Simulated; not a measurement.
# As_Al in Al2O3 (R-3c), charge +1, part 2 of 2

Aim: the structure, spin and electronic states of As_Al in Al2O3 (R-3c) with charge +1. The model is a cell of 80 host atoms with 1 Al taken out and 1 As put in.

Plane-wave PAW DFT, PBEsol; relaxation and single points of a defect supercell at fixed charge in a uniform background.

So far: The starting structure; Geometry, PBEsol.

### 3. Levels and charges at this geometry

Level of this step: plane-wave PAW DFT, PBEsol; single point of a charged defect supercell on the structure relaxed with PBEsol; PAW set soft_1.

The relaxed structure is kept and the sampling changed to a 2×2×2 shifted mesh. This run also reports how far each state near the gap is spread, and the spin density at the nuclei.

The sampling is now a 2×2×2 shifted mesh.

The input, qp1_M1.point/input.yaml:

```yaml
crystal:
  checkpoint: "../qp1_M1.relax.run"
  host: checkpoint
total_charge: 1
basis:
  ecutwfc: 420
  xc_grid: 2
hamiltonian:
  xc: pbesol
  pseudopotentials: { kind: paw, paw: { folder: soft_1 }, xc_functional: pbe }
kpoints:
  mp_grid: { grid: [2, 2, 2], shift: [0.5, 0.5, 0.5] }
magnetization:
  spin_polarized: true
  initial_magnetization: 1
  spin_locking: { lock_magnetization: hard }
scf:
  occupations: { method: fermi_dirac, width: 0.01 }
  max_iter: 100
output:
  forces: true
  eigenvalues: true
  charged_corrections:
    epsilon: [3.29, 3.29, 3.26]
    static_epsilon: [9.66, 9.66, 11.75]
    defect_position: [0.426023, 0.426023, 0.426023]
  eigenstates: { localisation: true }
  populations: true
  efg: {}
checkpoint:
  read: "../qp1_M1.relax.run"
  write: "../qp1_M1.point.run"
  compress: false
  write_wavefunctions: false
  write_every: 100000
```

The run is started by

```bash
> dft run input.yaml --threads 4 --pin off --max-ram 7536MiB --backend cpu --events-out ev --progress --plain --runs-dir out
```

Numbers of over 12 decimals in the logs are rounded to 6 here.

The log of the run:

```text
[...]
crystal.checkpoint: the structure is that of <dir>, a `relax` run, at its step 5: its result, under pbesol at a charge of 1 e; 80 atoms read, 0 with a starting moment; crystal.structure_sha256 for this input is
[...]
Crystal: 80 atoms, lattice volume = 684.717 Å³
Basis set: ecut = 420 eV, 13355 PW (Γ), exchange–correlation on 144×144×144 points (8 copies of the dense FFT grid, shifted against one another)
Bands: 278, of which v1, the nominal top of the filled ones, is band 198 counted from 1 (197 counted from 0)
Symmetry: 1 space group operations
[...]
k-points: 4 of 8 (time reversal used)
[...]
Stability of the state it starts from, as read at its close in the collinear treatment: not read negative (Ritz values of 1 − χ₀K, real part plus size of imaginary part, from 1.1 to 1.4, by its mixing steps under no symmetry); [...]
Starting moments: Σ|m| = 1 μB on 80 of 80 sites; this step starts from the density that it was given
[...]
iter 1 solved again at ethr=2.80e-7 eV; its pass at ethr=3.10e-3 eV (dr2=1.11e-3 eV) is discarded
[...]
SCF iter   7: F=-48122.749102 eV  HF=-48122.749102 eV  |F-HF|=8.29e-10  |Δ(HF+E_count)|=   8.07e-9  Δρ=3.78e-7 (↑3.78e-7 ↓3.58e-7)  dr2=2.72e-9  dr2_m=9.27e-11  M=1.000 μB ∫|m|=1.091 μB  ethr=4.40e-12  ⟨swp⟩=3.0  Hψ=4648  notcnv=0
SCF 1 converged in 7 iterations: F = -48122.749102 eV  dr2 = 2.72e-9
[...]
SCF converged after 7 iterations
[...]
Magnetization: 1.0000 μB (198.0000 up, 197.0000 down)
Absolute magnetization: 1.0706 μB (∫|ρ↑−ρ↓|, with the PAW one-centre terms)
[...]
Per-site moments (μB) at R_I (Å): [(-0.000309583, 0.758353), (0.186269, 0.797206), (6.938990769200788e-5, 0.767659), [... 77 left out ...]
Free energy (F): -48122.749102 eV
[...]
Internal energy: -48122.749102 eV  (E = F + TS)
E sigma→0 (E₀):  -48122.749102 eV
Fermi energy:    10.367722 (↑ 12.151845, ↓ 9.079886) eV
[...]
--- Forces (eV/Å), atoms counted from 1 ---
  atom   1  Al    -0.00032023    -0.00042940     0.01787283
  atom   2  As    -0.00086273     0.00158794    -0.00131846
  [... 15 atoms left out ...]
  atom  18  O      0.00509213    -0.01862927    -0.02024404
  [... 1 atom left out ...]
  atom  20  O     -0.03639774    -0.03276708     0.02634602
  [... 4 atoms left out ...]
  atom  25  O     -0.01818578     0.00462942    -0.02020304
  atom  26  O     -0.00996172     0.04731386     0.02611941
  [... 20 atoms left out ...]
  atom  47  O      0.01319470     0.01344951    -0.01947527
  [... 1 atom left out ...]
  atom  49  O      0.04752358    -0.01525008     0.02673362
  [... 3 atoms left out ...]
  atom  53  Al    -0.01644286     0.00650899    -0.00370287
  [... 9 atoms left out ...]
  atom  63  Al     0.00229405    -0.01690711    -0.00362055
  [... 17 atoms left out ...]
  max |Σ_I F_I| component: 5.30e-6 eV/Å
--- PAW observables at the nuclei: V_zz in 10²¹ V/m², potentials from the cell's mean, atoms counted from 1 ---
  atom   1  Al V_zz =    +1.285528   η = 0.0005   by run symmetry: allowed
            electrostatic potential = -1231.509765 V   contact ρ = 10081.884630 e/Å³   contact ρ_s (e/Å³): all electrons -0.015188, valence -0.015217
  atom   2  As V_zz =    +1.230273   η = 0.0047   by run symmetry: allowed
[...]
atom  18  O  V_zz =    -4.777705   η = 0.9110   by run symmetry: allowed
[...]
atom  20  O  V_zz =    +6.602742   η = 0.7275   by run symmetry: allowed
[...]
atom  25  O  V_zz =    -4.775915   η = 0.9101   by run symmetry: allowed
[...]
atom  26  O  V_zz =    +6.599037   η = 0.7279   by run symmetry: allowed
[...]
atom  47  O  V_zz =    -4.774514   η = 0.9101   by run symmetry: allowed
[...]
atom  49  O  V_zz =    +6.603313   η = 0.7273   by run symmetry: allowed
[...]
atom  53  Al V_zz =    -0.664473   η = 0.5410   by run symmetry: allowed
[...]
atom  63  Al V_zz =    -0.663707   η = 0.5423   by run symmetry: allowed
[...]
F Makov-Payne    = n/a  (the rows are of the electrons' constant alone; dft place-levels tells what screens the charge)
[...]
--- Band table (eV; the first three rows and the last of 8) ---
[...]
[... further k-points left out ...]
--- Löwdin populations: 80 sites ---
  site symbol       q [e]    m [muB]
     0     Al      1.7479    -0.0030
     1     As     13.4684     0.3153
  [... 15 atoms left out ...]
    17      O      6.7099     0.0793
  [... 1 atom left out ...]
    19      O      6.6898     0.1272
  [... 4 atoms left out ...]
    24      O      6.7100     0.0794
    25      O      6.6898     0.1273
  [... 20 atoms left out ...]
    46      O      6.7100     0.0793
  [... 1 atom left out ...]
    48      O      6.6898     0.1272
  [... 3 atoms left out ...]
    52     Al      1.7502    -0.0028
  [... 9 atoms left out ...]
    62     Al      1.7502    -0.0028
  [... 17 atoms left out ...]
  spilling = 0.007639 (of n_electrons = 395.000000)
```

Wall time 2.4 min (4 threads of Arm Neoverse V1, shared host); peak memory 4.1 GiB; 9.2 min of CPU time.

Under PBEsol at a 2×2×2 shifted mesh the largest force component on this structure is 0.05 eV/Å.

States next to the filling edge at the first k-point, on the run's own zero (eigenstates.tsv). The participation number counts the atoms that a state is spread over, of 80; bands count from 0.

```
spin  band  energy (eV)  occupation  participation  largest share on  share
down   191        7.412        1.00           35.7               O59   0.06
down   192        7.419        1.00           45.9               O48   0.03
down   193        7.449        1.00           47.1               O19   0.03
down   194        7.462        1.00           29.8               O35   0.06
down   195        7.627        1.00           47.9               O56   0.03
down   196        7.627        1.00           47.5               O68   0.03
down   197       10.525        0.00            7.6               As2   0.26
down   198       14.152        0.00           71.8               As2   0.05
down   199       14.680        0.00            8.3               As2   0.31
down   200       15.235        0.00            6.8               As2   0.34
down   201       15.256        0.00            6.7               As2   0.34
  up   192        7.409        1.00           44.2               O48   0.03
  up   193        7.439        1.00           44.3               O69   0.03
  up   194        7.458        1.00           29.5               O19   0.05
  up   195        7.616        1.00           46.4               O56   0.03
  up   196        7.619        1.00           46.1               O68   0.03
  up   197       10.123        1.00            7.6               As2   0.26
  up   198       14.094        0.00           40.3               As2   0.11
  up   199       14.453        0.00           10.8               As2   0.27
  up   200       14.972        0.00            6.1               As2   0.36
  up   201       14.991        0.00            6.1               As2   0.36
  up   202       15.685        0.00           77.0               As2   0.02
```

Under PBEsol at the first k-point of a 2×2×2 shifted mesh, the highest filled state is spin up, spread over 8 of 80 atoms, and the lowest empty one, 0.40 eV above it, is spin down, spread over 8 of 80 atoms.

Löwdin populations of the atoms near the centre, and their excess over far atoms of the same element, which can also hold differences between inequivalent host sites (the log counts sites from 0):

```
atom  distance from the centre (Å)  electrons  excess
 As2                          0.02     13.468       -
 O49                          1.94      6.690  -0.080
 O26                          1.94      6.690  -0.080
 O20                          1.94      6.690  -0.080
 O18                          2.01      6.710  -0.060
 O47                          2.01      6.710  -0.060
 O25                          2.02      6.710  -0.060
 Al1                          2.72      1.748   0.011
```

The largest moments in the atoms' spheres: As2 0.19, O26 0.12, O20 0.12, O49 0.12, O25 0.07, O47 0.07 μB.

Isotropic hyperfine couplings from the contact spin densities (Fermi contact term with core polarisation, no dipolar part), the largest:

```
atom  isotope  distance from the centre (Å)  contact spin density (e/Å³)  A (MHz)
 As2     75As                          0.02                         63.4   7218.9
 O26      17O                          1.94                        0.929    -83.4
 O49      17O                          1.94                        0.928    -83.4
 O20      17O                          1.94                        0.928    -83.4
 O25      17O                          2.02                        0.407    -36.6
 O47      17O                          2.01                        0.407    -36.6
 O18      17O                          2.01                        0.407    -36.5
Al71     27Al                          5.76                       0.0288      5.0
Al63     27Al                          2.86                      -0.0264     -4.6
Al33     27Al                          2.87                      -0.0264     -4.6
```

### 4. Outcome

```yaml
charge: +1
total_moment: 1.00 μB, locked in the input
energy_gained_in_the_first_finished_relaxation_of_this_state_as_set_up: 2.69 eV, from the randomly displaced start
largest_displacement_from_the_ideal_sites: 0.09 Å
neighbours_of_as2: O 1.93, O 1.93, O 1.93, O 2.03, O 2.03, O 2.03 Å
move_of_as2_off_its_site: 0.02 Å
highest_filled_state_at_the_first_k_point: spin up, spread over 8 of 80 atoms
lowest_empty_state_at_the_first_k_point: 0.40 eV above it, spin down, spread over 8 of 80 atoms
largest_moment_in_an_atom_s_sphere: 0.19 μB on As2
largest_contact_hyperfine_coupling: 7219 MHz (75As, As2)
```

**Reading.** At charge +1 the cell relaxes by 2.69 eV from its start (a figure that depends in part on that start) in its first finished relaxation; after the last one (PBEsol) atoms stand up to 0.09 Å from the ideal sites; at the first k-point the highest filled state is spread over 8 of 80 atoms and the lowest empty one lies 0.40 eV above it. place-levels (PBEsol) holds charge +1 at 1 μB, and puts (+2/+1) at 2.47 eV (no change of the lowest state) and (+1/0) at 2.24 eV (no change of the lowest state) above the valence top, with a gap of 6.04 eV. The energy fell by 2.690 eV from the randomly displaced start; against the sites as typed, O26 ends farthest off, by 0.09 Å, once the mean shift is taken out. Against a neutral run at the same places, place-levels reads the difference in charge as narrow (1.19 Å where it is widest against the cell, wide from 1.36 Å); the carrier so read can be that of either run. Limits: PBEsol makes the gap too small and tends to spread out bound carriers.

[Logs are printed without paths, hosts, clocks, repeated set-up lines and the standing remarks that a program may print on its own settings, such as how far it seeks lower states.]

[Hosts, paths, dates, database ids (printed as entryN), source tags and the programs' standing remarks are cut or masked in the printed files.]

[A defect's name tells the site on which it was built; relaxed atoms can leave that site.]

[For some hosts the program warned that the k-mesh of the response run may be too coarse for force constants and the static dielectric constant; such warnings are not shown here.]
